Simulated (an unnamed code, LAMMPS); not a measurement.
# How settings change the result for aqueous Rb+ and HSO4-, 0.9 mol of salt per kg of water at 360 K (184 atoms)

One fixed geometry of aqueous Rb+ and HSO4-, 0.9 mol of salt per kg of water at 360 K (184 atoms) is solved on a ladder of settings. A setting counts as converged where the r.m.s. difference of forces stays under 1 % of the r.m.s. force.

Method: Kohn-Sham DFT, PBE+D4, PAW (set soft_2), plane waves, in the unnamed code.

## 1. Set-up

The cell holds 184 atoms: 63 O, 1 S, 119 H and 1 Rb. Its edges and angles: a = 12.283 Å, b = 12.283 Å, c = 12.283 Å, α = 90.0°, β = 90.0°, γ = 90.0°. 59 H2O, 1 Rb+, 1 HSO4- placed at random, at 1.12 g/cm³; overlaps pushed apart, then 10 ps at 420 K with Joung-Cheatham ions (J. Phys. Chem. B 112, 9020 (2008)); MMFF94 bonds, angles, torsions, charges and radii (Halgren, J. Comput. Chem. 17, 490 (1996)) in harmonic and 12-6 forms; SPC/E water (Berendsen, Grigera and Straatsma, J. Phys. Chem. 91, 6269 (1987)). Snapshot after 20 ps at 360 K and fixed volume.

Limits known from the start: The network of contacts between molecules at the start is that of the classical potential that made the cell, and needn't be the one that DFT or experiment would give. The density was typed from a rule of thumb and may lie off the real one at this temperature. Only the Γ point is sampled in the main run, in a cell whose shortest periodic width is 12 Å.

## 2. Making the structure

A classical potential supplies the starting structure, since it reaches far longer times than DFT.

This step: classical MD, Joung-Cheatham ions (J. Phys. Chem. B 112, 9020 (2008)); MMFF94 bonds, angles, torsions, charges and radii (Halgren, J. Comput. Chem. 17, 490 (1996)) in harmonic and 12-6 forms; SPC/E water (Berendsen, Grigera and Straatsma, J. Phys. Chem. 91, 6269 (1987)) (LAMMPS 22 Jul 2025 - Update 4).

Contents of in.lmp:

```
# aqueous Rb+ and HSO4-, 0.9 mol of salt per kg of water
units real
atom_style full
boundary p p p
bond_style harmonic
angle_style harmonic
dihedral_style opls
improper_style harmonic
special_bonds lj 0 0 0.5 coul 0 0 0.75
read_data data.lmp
neigh_modify delay 0 every 1 check yes one 4000
comm_modify cutoff 12.0
timestep 0.5
thermo_style custom step time temp pe press density
thermo_modify norm yes
# push overlapping molecules apart
pair_style soft 2.6
pair_coeff * * 0.0
variable a equal ramp(1,60)
fix ad all adapt 1 pair soft a * * v_a
velocity all create 420 614441 mom yes dist gaussian
fix lim all nve/limit 0.03
fix lan all langevin 420 420 50 614442 zero yes
thermo 1000
run 3000 post no
unfix ad
pair_style lj/cut/coul/long 9.0
pair_modify mix arithmetic tail yes
pair_coeff 1 1 0.0763 3.0430   # O
pair_coeff 2 2 0.2681 3.4180   # S
pair_coeff 3 3 0.0763 3.0960   # O
pair_coeff 4 4 0.0100 1.2000   # H
pair_coeff 5 5 0.1553 3.1660   # O
pair_coeff 6 6 0.0000 1.0000   # H
# [... 20 lines left out ...]
compute msd all msd com yes
thermo 5000
fix md all nvt temp 360 360 100
run 20000 post no
print "== T360: mean square displacement over the hold $(c_msd[4]:%.2f) A^2"
unfix md
uncompute msd
write_dump all custom T360.dump id type xs ys zs modify sort id
```

Command:

```bash
$ lmp -in in.lmp -log none -nocite
```

Numbers of over 12 decimals in the logs are rounded to 6 here.

The log of the run:

```text
LAMMPS (22 Jul 2025 - Update 4)
Reading data file ...
  orthogonal box = (0 0 0) to (12.28287 12.28287 12.28287)
  184 atoms
  orthogonal box = (0 0 0) to (12.28287 12.28287 12.28287)
  123 bonds
  66 angles
  3 dihedrals
   Step          Time           Temp          PotEng         Press         Density
         0   0              420            0.33124686     10228.727      1.116
      1000   500            434.63316      1.0099752      35313.91       1.116
      2000   1000           425.86039      0.96117716     47110.304      1.116
      3000   1500           382.22548      0.83031978     48171.216      1.116
PPPM initialization ...
WARNING: System is not charge neutral, net charge = -0.0001
  G vector (1/distance) = 0.30479088
  grid = 8 8 8
  estimated relative force accuracy = 6.0956796e-05
   Step          Time           Temp          PotEng         Press         Density
[... 14 lines left out ...]
      2000   1000           419.70093     -4.4785049     -4746.1364      1.116
   Step          Time           Temp          PotEng         Press         Density
      2000   1000           619.39734     -4.9102061     -4456.1015      1.116
[... 5 lines left out ...]
   Step          Time           Temp          PotEng         Press         Density
[... 4 lines left out ...]
   Step          Time           Temp          PotEng         Press         Density
[... 2 lines left out ...]
     25000   24000          421.50211     -4.7615595      4411.4201      1.116
     30000   29000          348.65911     -4.9238744      126.86474      1.116
     35000   34000          377.65026     -4.9748251     -286.73407      1.116
     37000   36000          345.58233     -4.8686888      7427.1717      1.116
== T360: mean square displacement over the hold 51.90 A^2
```

The input also reads data.lmp (atoms, bonds and types; not printed here).

## 3. Plane-wave single point

This run is the reference for what follows, at a cutoff of 420 eV.

Contents of input.yaml:

```yaml
crystal:
  lattice:
    - [12.28287, 0.0, 0.0]
    - [0.0, 12.28287, 0.0]
    - [0.0, 0.0, 12.28287]
  atoms:
    - { symbol: O, position: [0.70666, 0.96378, 0.17797] }
    - { symbol: S, position: [0.718, 0.83931, 0.20056] }
    - { symbol: O, position: [0.60853, 0.80875, 0.22568] }
    - { symbol: O, position: [0.79123, 0.84521, 0.29142] }
    - { symbol: O, position: [0.76244, 0.79418, 0.1022] }
    - { symbol: H, position: [0.7741, 0.99361, 0.20636] }
    - { symbol: O, position: [0.10398, 0.77448, 0.14095] }
    - { symbol: H, position: [0.18071, 0.79394, 0.12193] }
    - { symbol: H, position: [0.08913, 0.7951, 0.2183] }
    - { symbol: O, position: [0.22267, 0.06733, 0.10276] }
    - { symbol: H, position: [0.17701, 0.0153, 0.14561] }
    - { symbol: H, position: [0.17485, 0.11142, 0.05379] }
    - { symbol: O, position: [0.48638, 0.54425, 0.82328] }
    - { symbol: H, position: [0.50737, 0.62262, 0.81653] }
    - { symbol: H, position: [0.50936, 0.51618, 0.89617] }
    - { symbol: O, position: [0.98903, 0.44309, 0.29792] }
    - { symbol: H, position: [0.04489, 0.48557, 0.33921] }
    - { symbol: H, position: [0.91627, 0.47863, 0.30628] }
    - { symbol: O, position: [0.36001, 0.77392, 0.83842] }
    - { symbol: H, position: [0.43845, 0.7532, 0.83157] }
    - { symbol: H, position: [0.31742, 0.71021, 0.86592] }
    - { symbol: O, position: [0.95736, 0.45476, 0.83264] }
    - { symbol: H, position: [0.89982, 0.40256, 0.85698] }
    - { symbol: H, position: [0.00441, 0.47476, 0.89599] }
    - { symbol: O, position: [0.35797, 0.14444, 0.4054] }
    - { symbol: H, position: [0.43557, 0.12153, 0.39643] }
    - { symbol: H, position: [0.33094, 0.17662, 0.33568] }
    - { symbol: O, position: [0.50685, 0.78452, 0.42776] }
    - { symbol: H, position: [0.42857, 0.79759, 0.4096] }
    - { symbol: H, position: [0.55219, 0.79399, 0.3608] }
    - { symbol: O, position: [0.86388, 0.56597, 0.46842] }
    - { symbol: H, position: [0.93634, 0.55013, 0.50198] }
    [... 146 atom lines left out ...]
    - { symbol: H, position: [0.65926, 0.73778, 0.85971] }
    - { symbol: H, position: [0.58025, 0.79438, 0.769] }
    - { symbol: O, position: [0.04795, 0.79975, 0.92087] }
    - { symbol: H, position: [0.11754, 0.82774, 0.8892] }
    - { symbol: H, position: [0.04985, 0.80773, 0.00187] }
    - { symbol: Rb, position: [0.46271, 0.97745, 0.14568] }
kpoints:
  mp_grid: { grid: [1, 1, 1] }
hamiltonian:
  xc: pbe
  dispersion: d4
scf:
  occupations: { method: gaussian, width: 0.05 }
output:
  forces: true
  stress: true
  populations: true
  dos:
    method: { smearing: { sigma: 0.08 } }
    de: 0.1
    projected: { site_lists: { H: [H], O: [O], Rb: [Rb], S: [S] } }
  eigenvalues: true
  write_density: true
  write_potential: true
  volumetric_format: npy
  elf: true
```

Command:

```bash
$ dft run input.yaml --threads 8 --pin off --max-ram 15872MiB --backend cpu --events-out ev --progress --plain --runs-dir out
```

The log of the run:

```text
Engine: dft, x86_64-unknown-linux-gnu
Pseudopotentials: kind: paw
Pseudopotential: O, paw, valence charge 6, recommended cutoff 420 eV (normal), O.paw
Pseudopotential: S, paw, valence charge 6, recommended cutoff 420 eV (normal), S.paw
Pseudopotential: H, paw, valence charge 1, recommended cutoff 420 eV (normal), H.paw
Pseudopotential: Rb, paw, valence charge 9, recommended cutoff 420 eV (normal), Rb.paw
[... 5 lines on functional and potentials left out ...]
Crystal: 184 atoms, lattice volume = 1853.103 Å³
Basis set: ecut = 420 eV, 36257 PW (Γ), exchange–correlation on 180×180×180 points (8 copies of the dense FFT grid, shifted against one another)
Bands: 440, of which v1, the nominal top of the filled ones, is band 256 counted from 1 (255 counted from 0)
Symmetry: 1 space group operations
Space group: P1 (ITA 1), of the structure as read, at distance tolerance 1.2e-4 Å
k-points: 1
[... 9 lines on functional and potentials left out ...]
Initial density: superposition of atomic densities (neutral atoms: chi_scale 0, normalization atom), corrected by the library's trained network
Initial wavefunctions: pseudopotential atomic-orbital guess
Functional: x = pbe(κ = 0.804, μ = 0.219515), c = pbe(β = 0.066725)
SCF iter   1: F=—  HF=-41832.484021 eV  |F-HF|=—  |Δ(HF+E_count)|=         —  Δρ=3.26e-3  dr2=2.60e-1  ethr=1.77e-3  ⟨swp⟩=7.0  Hψ=2092  notcnv=0  defer=71
preconditioner: auto → Resta (q_TF=auto, 2.202 Å⁻¹)  ε∞=2.2  [insulator: Δε(μ)=3.767 eV  Ē_g=17.661 eV  σ=0.050 eV  W_gap=1.00  n_scr=340 (ndim 8)  ℏωp=19.4 eV  f_vac=0.269  D(μ)=0.00/eV (n_scr^D=0)  ε∞_Penn≈2.2]
SCF iter   2: F=—  HF=-41832.354280 eV  |F-HF|=—  |Δ(HF+E_count)|=   1.30e-1  Δρ=1.66e-3  dr2=5.82e-2  ethr=5.07e-5  ⟨swp⟩=2.0  Hψ=765  notcnv=0  defer=177
SCF iter   3: F=—  HF=-41832.323079 eV  |F-HF|=—  |Δ(HF+E_count)|=   3.12e-2  Δρ=7.26e-4  dr2=1.54e-2  ethr=1.14e-5  ⟨swp⟩=2.0  Hψ=526  notcnv=0  defer=177
SCF iter   4: F=—  HF=-41832.317682 eV  |F-HF|=—  |Δ(HF+E_count)|=   5.40e-3  Δρ=2.47e-4  dr2=1.23e-3  ethr=3.01e-6  ⟨swp⟩=2.0  Hψ=521  notcnv=0  defer=177
SCF iter   5: F=—  HF=-41832.317603 eV  |F-HF|=—  |Δ(HF+E_count)|=   7.87e-5  Δρ=1.33e-4  dr2=2.83e-4  ethr=2.40e-7  ⟨swp⟩=3.0  Hψ=568  notcnv=0  defer=177
SCF iter   6: F=—  HF=-41832.317583 eV  |F-HF|=—  |Δ(HF+E_count)|=   2.02e-5  Δρ=4.51e-5  dr2=3.15e-5  ethr=5.53e-8  ⟨swp⟩=3.0  Hψ=568  notcnv=0  defer=177
SCF iter   7: F=—  HF=-41832.321000 eV  |F-HF|=—  |Δ(HF+E_count)|=   3.42e-3  Δρ=1.38e-5  dr2=3.05e-6  ethr=6.15e-9  ⟨swp⟩=2.0  Hψ=684  notcnv=0  defer=177
SCF iter   8: F=—  HF=-41832.321001 eV  |F-HF|=—  |Δ(HF+E_count)|=   1.16e-6  Δρ=6.91e-6  dr2=8.02e-7  ethr=5.96e-10  ⟨swp⟩=3.0  Hψ=569  notcnv=0  defer=177
SCF iter   9: F=-41832.321001 eV  HF=-41832.321001 eV  |F-HF|=4.90e-9  |Δ(HF+E_count)|=   4.74e-8  Δρ=1.77e-6  dr2=5.44e-8  ethr=1.95e-11  ⟨swp⟩=20.0  Hψ=4421  notcnv=0
SCF 1 converged in 9 iterations: F = -41832.321001 eV  dr2 = 5.44e-8
  greatest PAW one-centre occupation: 0.973 electrons in one spin orbital (limit 2), on the Rb atom at site 183 (counted from 0), in its partial waves of l = 0
WARN: The input density's exchange-correlation potential varies sharply where the density is thin. Do not read a vacuum level from v_tot or v_xc, or from such a field of the output density. On a cell that repeats whose density bears no net charge and no dipole along the vacuum's axis use v_es (v_loc + v_h of the components); [...]
SCF converged after 9 iterations
Free energy (F): -41832.321001 eV
Harris-Foulkes:  -41832.321001 eV  (|F-HF|=4.90e-9)
Internal energy: -41832.321001 eV  (E = F + TS)
E sigma→0 (E₀):  -41832.321001 eV
Fermi energy:    0.260155 eV
--- Per-component energies (eV) ---
  E_band       = -4846.490219
  E_kinetic    = 12960.438591
  E_local      = -42621.478801  (includes V_loc(G=0)·N_el)
  E_nonlocal   = 3431.054913
  E_hartree    = 15629.042465
  E_xc         = -5891.814692
  E_vxc        = -7463.338178  (∫ρ·V_xc dr)
  E_paw        = -13275.530944  (= ΣΔE_a)
  E_vpaw       = -2411.274785  (= ΣTr[D̂ρ^β])
  E_aug_tail   = 0.019409  (compensation charges beyond the density's cutoff)
  E_ewald      = -12057.983872
  E_disp       = -6.068069  (pairwise vdW)
  E_smearing   = -0.000000  (= −TS)
  E_closure    = -0.000000  (closes the sum)
  Σ components = -41832.321001   (vs F -41832.321001, Δ=0.00e0)
--- Forces (eV/Å), atoms counted from 1 ---
  atom   1  O     -1.45873720     0.18883035    -1.05158376
  atom   2  S     -0.49214212     3.25275911     0.16964398
  atom   3  O     -1.81230447    -1.33793955     0.32120303
  atom   4  O      1.03022359    -1.52346630     1.75907508
  atom   5  O      0.52631370    -1.21060948    -0.76098108
  atom   6  H      1.38723553     1.58032004     0.27913265
  atom   7  O     -0.29545360    -0.16750001     0.15282664
  atom   8  H     -0.49552565     0.11021297     0.60865361
  atom   9  H      0.33639682    -0.31919528    -1.29049835
  atom  10  O     -0.35437305     0.12574817    -0.44182753
  atom  11  H     -0.01171773     0.79378142    -0.64097284
  atom  12  H      0.43152407    -0.59122267     0.65696632
  atom  13  O      0.04072411     0.22305590    -0.34175938
  atom  14  H      0.32550429    -1.13232160     0.76032444
[...]
atom 183  H      0.45385944     0.06539121    -0.73281807
  atom 184  Rb    -0.45315122     0.21981841     0.05401395
  max |Σ_I F_I| component: 2.91e-5 eV/Å
--- Stress (GPa, compression-positive) ---
       -1.927819       0.044072      -0.479427
        0.044072      -0.672546      -0.126080
       -0.479427      -0.126079      -1.366620
  P = ⅓ Tr σ = -1.3223 GPa (-13.223 kbar)
--- Band table (eV) ---
  k-point 0: bands = ["-26.7390", "-25.5132", "-22.8405", "-22.6404", [... 424 levels ...], "11.2438", "11.2846", "11.3159", "11.3465", "11.4018", "11.4173", "11.4566", "11.4934", "11.5223", "11.5310", "11.5737", "11.6291"]
--- Löwdin populations: 184 sites ---
  site symbol       q [e]
     0      O      6.6786
     1      S      3.4546
     2      O      6.7306
[...]
183     Rb      8.1517
  spilling = 0.011365 (of n_electrons = 512.000000)
```

The job ended after 21 s (8 threads of Intel Xeon Platinum 8488C (Sapphire Rapids), shared host; peak memory 2.7 GiB; 2 min of CPU time).

Reading the cycles: dr2 is the Hartree energy of the density residual (eV), the measure of convergence; HF is the Harris–Foulkes estimate of the energy, which meets the free energy F at convergence.

The program notes that the exchange-correlation potential is rough where the density is thin.

Numbers from this run:

```yaml
free_energy: -41832.3210 eV
free_energy_per_atom: -227.3496 eV/atom
scf_cycles: 9
pressure: -1.322 GPa
r_m_s_force_component: 0.6167 eV/Å
longest_force: 3.294 eV/Å
fermi_energy: 0.2602 eV
spacing_of_highest_filled_and_lowest_empty_level: 3.594 eV
spilling_of_the_projection: 0.01137
```

The r.m.s. force component of 0.62 eV/Å and the pressure of -1.3 GPa set the scale for the differences below.

[end of part 1 of 4]

[Logs are printed without paths, hosts, clocks, repeated set-up lines and the standing remarks that a program may print on its own settings, such as how far it seeks lower states.]

[Hosts, paths, dates, database ids (printed as entryN), source tags and the programs' standing remarks are cut or masked in the printed files.]

[The MMFF94 radii named for the starting cell were scaled by 0.96; in molecules described by MMFF94, hydrogen bound to N, O or S took a small fixed 12-6 site in their place.]
